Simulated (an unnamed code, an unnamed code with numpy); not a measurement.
# SiO2 (Quartz high): band edges, effective masses and transport, part 4 of 4

How do electrons and holes move in SiO2 (Quartz high)? Find the band edges, their curvature and the transport coefficients against doping.

unnamed code; DFT PBEsol, scalar-relativistic, plane waves, PAW; PAW set soft_1.

So far. Step 6 (Band mesh and path): On this path the gap is indirect, 5.54 eV, with the valence top between Γ and A and the conduction bottom at Γ. The least direct gap is 5.73 eV. Step 9 (Effective masses): The refined gap is 5.543 eV, 10 meV under the value on the ground-state mesh, which misses an extremum.

The database entry behind the starting cell is an old determination (1926), so it need not match the best structure at ambient conditions.

### Step 10. Transport from the interpolated bands (continued)

Rigid bands, constant relaxation time; rows that the mesh does not resolve are left out; y agrees with x. Transport, by row, the first 40 of 48 rows:

```tsv
T (K)	doping (cm^-3, + holes)	mu - E_VBM (eV)	S x (uV/K)	S z (uV/K)	sigma/tau x (1/(Ω m s))	sigma/tau z (1/(Ω m s))	kappa_e/tau x (W/(m K s))	kappa_e/tau z (W/(m K s))	S² sigma/tau x (W/(m K² s))	S² sigma/tau z (W/(m K² s))	R_H, B along z (cm³/C)	Lorenz number (1e-8 V²/K²)	conductivity mass (m_e)	minority/majority carriers	mean S with tau ~ 1/DOS (uV/K)
300	-1.00e21	6.177	-17.1	-14.5	4.36e19	4.35e19	3.17e14	3.18e14	1.27e10	9.16e9	-0.00624	2.43	0.647	1.10e-104	-6.4
300	-3.00e20	5.84	-35.3	-34.7	1.46e19	1.63e19	1.04e14	1.16e14	1.82e10	1.97e10	-0.0208	2.37	0.558	1.70e-98	-21.6
300	-1.00e20	5.683	-71.2	-75.3	5.04e18	5.46e18	3.39e13	3.66e13	2.56e10	3.09e10	-0.0624	2.24	0.544	2.20e-95	-50.5
300	-3.00e19	5.597	-139.2	-146.1	1.55e18	1.58e18	9.42e12	9.76e12	3.00e10	3.37e10	-0.208	2.04	0.542	2.00e-93	-110.6
300	-1.00e19	5.552	-220.5	-228.7	5.22e17	5.14e17	2.98e12	3.03e12	2.54e10	2.69e10	-0.624	1.92	0.542	3.60e-92	-185.3
300	-3.00e18	5.514	-319.1	-328.1	1.58e17	1.52e17	8.72e11	8.78e11	1.60e10	1.64e10	-2.08	1.87	0.543	5.00e-91	-280.8
300	-1.00e18	5.484	-412.3	-421.5	5.26e16	5.07e16	2.88e11	2.90e11	8.93e9	9.00e9	-6.23	1.85	0.543	4.90e-90	-372.8
300	-1.00e17	5.424	-610	-619.3	5.26e15	5.06e15	2.87e10	2.88e10	1.96e9	1.94e9	-62.3	1.85	0.543	5.00e-88	-570.1
300	1.00e17	0.2271	978.9	998.9	5.84e14	1.25e15	2.58e9	5.82e9	5.59e8	1.24e9	79.1	1.51	3.5	5.00e-88	940.5
300	1.00e18	0.1676	780.5	800.5	5.84e15	1.25e16	2.58e10	5.82e10	3.55e9	7.99e9	7.91	1.51	3.5	5.00e-90	742.1
300	3.00e18	0.1392	685.8	705.9	1.75e16	3.74e16	7.73e10	1.75e11	8.23e9	1.86e10	2.64	1.51	3.5	5.60e-91	647.5
300	1.00e19	0.108	582.1	602.2	5.83e16	1.25e17	2.57e11	5.82e11	1.98e10	4.52e10	0.791	1.51	3.5	5.00e-92	543.9
300	3.00e19	0.0794	487.7	507.7	1.75e17	3.74e17	7.72e11	1.74e12	4.15e10	9.64e10	0.264	1.52	3.51	5.50e-93	449.8
300	1.00e20	0.0476	384.7	404.6	5.79e17	1.24e18	2.57e12	5.80e12	8.56e10	2.04e11	0.0793	1.52	3.52	4.90e-94	347.8
300	3.00e20	0.0174	292	311.6	1.71e18	3.72e18	7.63e12	1.73e13	1.46e11	3.61e11	0.0266	1.52	3.55	5.00e-95	258.2
300	1.00e21	-0.0198	194.7	212.8	5.38e18	1.22e19	2.47e13	5.60e13	2.04e11	5.53e11	0.00813	1.53	3.68	3.60e-96	171.6
600	-1.00e21	6.172	-34	-30.2	4.34e19	4.34e19	6.23e14	6.35e14	5.01e10	3.96e10	-0.00624	2.41	0.65	3.10e-52	-13.7
600	-3.00e20	5.833	-69.2	-67.3	1.44e19	1.60e19	1.95e14	2.09e14	6.92e10	7.27e10	-0.0208	2.22	0.565	7.30e-49	-43.3
600	-1.00e20	5.669	-128.2	-131.7	4.99e18	5.44e18	6.15e13	6.56e13	8.20e10	9.45e10	-0.0625	2.04	0.548	5.20e-47	-97.1
600	-3.00e19	5.564	-215.4	-221.8	1.52e18	1.61e18	1.74e13	1.84e13	7.06e10	7.91e10	-0.208	1.9	0.545	1.30e-45	-179.6
600	-1.00e19	5.495	-304.8	-312.2	5.10e17	5.32e17	5.67e12	5.94e12	4.74e10	5.18e10	-0.625	1.86	0.544	1.50e-44	-266.7
600	-3.00e18	5.428	-406.6	-414.4	1.54e17	1.59e17	1.68e12	1.76e12	2.54e10	2.73e10	-2.08	1.84	0.544	1.80e-43	-367.6
600	-1.00e18	5.37	-500.8	-508.6	5.12e16	5.29e16	5.60e11	5.86e11	1.28e10	1.37e10	-6.25	1.83	0.544	1.70e-42	-461.4
600	-1.00e17	5.251	-698.9	-706.8	5.12e15	5.29e15	5.59e10	5.85e10	2.50e9	2.64e9	-62.4	1.83	0.544	1.70e-40	-659.4
600	1.00e17	0.516	1047	1052	4.56e14	1.09e15	3.32e9	6.61e9	5.00e8	1.20e9	94.5	1.11	4.23	1.70e-40	1049
600	1.00e18	0.397	848.5	853.1	4.56e15	1.08e16	3.32e10	6.61e10	3.29e9	7.90e9	9.45	1.11	4.23	1.70e-42	850.8
600	3.00e18	0.3401	753.9	758.4	1.37e16	3.26e16	9.96e10	1.98e11	7.78e9	1.87e10	3.15	1.11	4.23	1.90e-43	756.2
600	1.00e19	0.2778	650.1	654.6	4.56e16	1.08e17	3.32e11	6.61e11	1.93e10	4.65e10	0.945	1.11	4.23	1.70e-44	652.5
600	3.00e19	0.2209	555.5	560	1.37e17	3.26e17	9.96e11	1.98e12	4.22e10	1.02e11	0.315	1.11	4.23	1.90e-45	557.9
600	1.00e20	0.1581	451.8	456.2	4.55e17	1.08e18	3.32e12	6.61e12	9.28e10	2.25e11	0.0947	1.11	4.24	1.70e-46	454.7
600	3.00e20	0.0999	357.5	361.3	1.35e18	3.24e18	9.96e12	1.98e13	1.73e11	4.22e11	0.0317	1.12	4.27	1.80e-47	361.6
600	1.00e21	0.0325	254.7	256.9	4.40e18	1.06e19	3.33e13	6.63e13	2.85e11	7.01e11	0.00971	1.14	4.35	1.50e-48	262.5
900	-1.00e21	6.165	-50.6	-47.2	4.31e19	4.34e19	9.03e14	9.45e14	1.10e11	9.66e10	-0.00625	2.36	0.653	1.10e-34	-22.5
900	-3.00e20	5.82	-99.7	-96.2	1.43e19	1.56e19	2.75e14	2.88e14	1.42e11	1.45e11	-0.0208	2.11	0.574	3.20e-32	-65
900	-1.00e20	5.643	-170.6	-171.7	4.92e18	5.37e18	8.69e13	9.07e13	1.43e11	1.58e11	-0.0625	1.93	0.556	9.40e-31	-132.8
900	-3.00e19	5.515	-264.4	-267.9	1.50e18	1.61e18	2.52e13	2.61e13	1.05e11	1.15e11	-0.208	1.85	0.552	1.60e-29	-224.2
900	-1.00e19	5.419	-356.1	-360.4	5.00e17	5.35e17	8.28e12	8.57e12	6.35e10	6.94e10	-0.625	1.82	0.551	1.70e-28	-314.8
900	-3.00e18	5.322	-458.8	-463.3	1.50e17	1.60e17	2.47e12	2.56e12	3.16e10	3.44e10	-2.08	1.81	0.55	2.00e-27	-417.1
900	-1.00e18	5.236	-553.2	-557.8	5.01e16	5.34e16	8.22e11	8.51e11	1.53e10	1.66e10	-6.25	1.8	0.55	1.80e-26	-511.3
900	-1.00e17	5.057	-751.4	-756.1	5.02e15	5.34e15	8.22e10	8.51e10	2.83e9	3.05e9	-62.5	1.8	0.55	1.80e-24	-709.5
```

Mean of the diagonal. The Seebeck coefficient by p-type doping:

```tsv
p-type doping (cm^-3)	300 K (μV/K)	600 K (μV/K)	900 K (μV/K)
1.0e17	986	1048	1076
1.0e18	787	850	878
3.0e18	692	755	783
1.0e19	589	652	679
3.0e19	494	557	584
1.0e20	391	453	481
3.0e20	298	359	386
1.0e21	201	255	282
```

The density of states has structure finer than the step of the table below, so its rows give means over 0.25 eV, whole bins alone (the curve runs from -1.5 to 7.02 eV). Peaks (eV: height): -1.300: 8.01, -0.940: 10.5, -0.780: 9.29, -0.380: 9.54, -0.100: 12.9.

The density of states by energy, zero at the valence-band maximum; means over each step:

```tsv
energy (eV)	density of states (states/eV/cell)
-1.25	6.23
-1.00	6.84
-0.75	7.15
-0.50	7.20
-0.25	6.54
0.00	3.73
0.25	0
0.50	0
0.75	0
1.00	0
1.25	0
1.50	0
1.75	0
2.00	0
2.25	0
2.50	0
2.75	0
3.00	0
3.25	0
3.50	0
3.75	0
4.00	0
4.25	0
4.50	0
4.75	0
5.00	0
5.25	0
5.50	0.0217
5.75	0.154
6.00	0.254
6.25	0.365
6.50	0.465
6.75	0.565
```

Settings: bands on 12×12×8 points, 654 star functions (5 a point), sums on 72×72×55; no shift of the gap.

The thermal density-of-states mass of electrons, 0.55 mₑ, agrees with 0.52 mₑ from the curvature and the valley count.

### Step 11. What came out

```
gap                                                      : 5.543 eV, indirect
valence-band maximum                                     : Γ–A at 0.85
conduction-band minimum                                  : Γ
electron masses (mₑ)                                     : 0.511, 0.527, 0.527
hole masses (mₑ)                                         : 2.26, 3.11, 3.11
hole valleys                                             : 2
Seebeck coefficient at 300 K, n-type 1e19 cm⁻³ (x, y, z) : -220, -220, -229 µV/K
Seebeck coefficient at 300 K, p-type 1e19 cm⁻³ (x, y, z) : 582, 582, 602 µV/K
```

SiO2 (Quartz high) has an indirect gap of 5.54 eV at this level, from Γ–A at 0.85 to Γ, with conductivity masses of 0.52 mₑ (from the curvature) for electrons and 2.8 mₑ for holes. The conduction valley is nearly isotropic. At 1e20 cm⁻³ and 300 K the power factor over τ is larger for holes, by a factor of 4.6; equal relaxation times are assumed, which favours heavy bands. Between 1e17 and 1e18 cm⁻³ the Seebeck coefficient of holes falls by 198 µV/K, the (k/e) ln 10 = 198 µV/K a decade of a non-degenerate gas. At 300 K and 1e18 cm⁻³ the holes give a Lorenz number of 1.51e-8 V²/K², against 1.86e-8 for one parabolic band: bands that are flat along one direction or narrow against kT pull it down (1.49e-8 in two dimensions). Semilocal functionals usually give gaps that are too small, and light masses that are too light along with them. A zone-centre mode is imaginary: this structure is unstable and would distort. The PAW files were made for PBE, whichever functional acts on the valence electrons.

Measured cost of this study's runs, whether or not they are used above (unnamed code, PBEsol, SiO2, 9 atoms, k-mesh 6×6×4, cutoff 600 eV), all on 8 threads of Arm Neoverse V2, shared host:

| run | dense mesh | runs | wall time |
| --- | --- | --- | --- |
| SCF | – | 1 | 1.8 s |
| cell relaxation | – | 3 | 5.9 to 12 s each |
| SCF, dense-mesh levels and bands, from a saved state | 12×12×8 | 1 | 14 s |
| SCF and states at listed k-points, from a saved state | – | 3 | 3.9 to 18 s each |

Each time is that of one step. Some steps read the files of earlier runs, which need not all be listed here.

[Launcher and loader lines and one remark on files are left out of these logs.]

[Logs are printed without paths, hosts, clocks, repeated set-up lines and the standing remarks that a program may print on its own settings, such as how far it seeks lower states.]

[Hosts, paths, dates, database ids (printed as entryN), source tags and the programs' standing remarks are cut or masked in the printed files.]
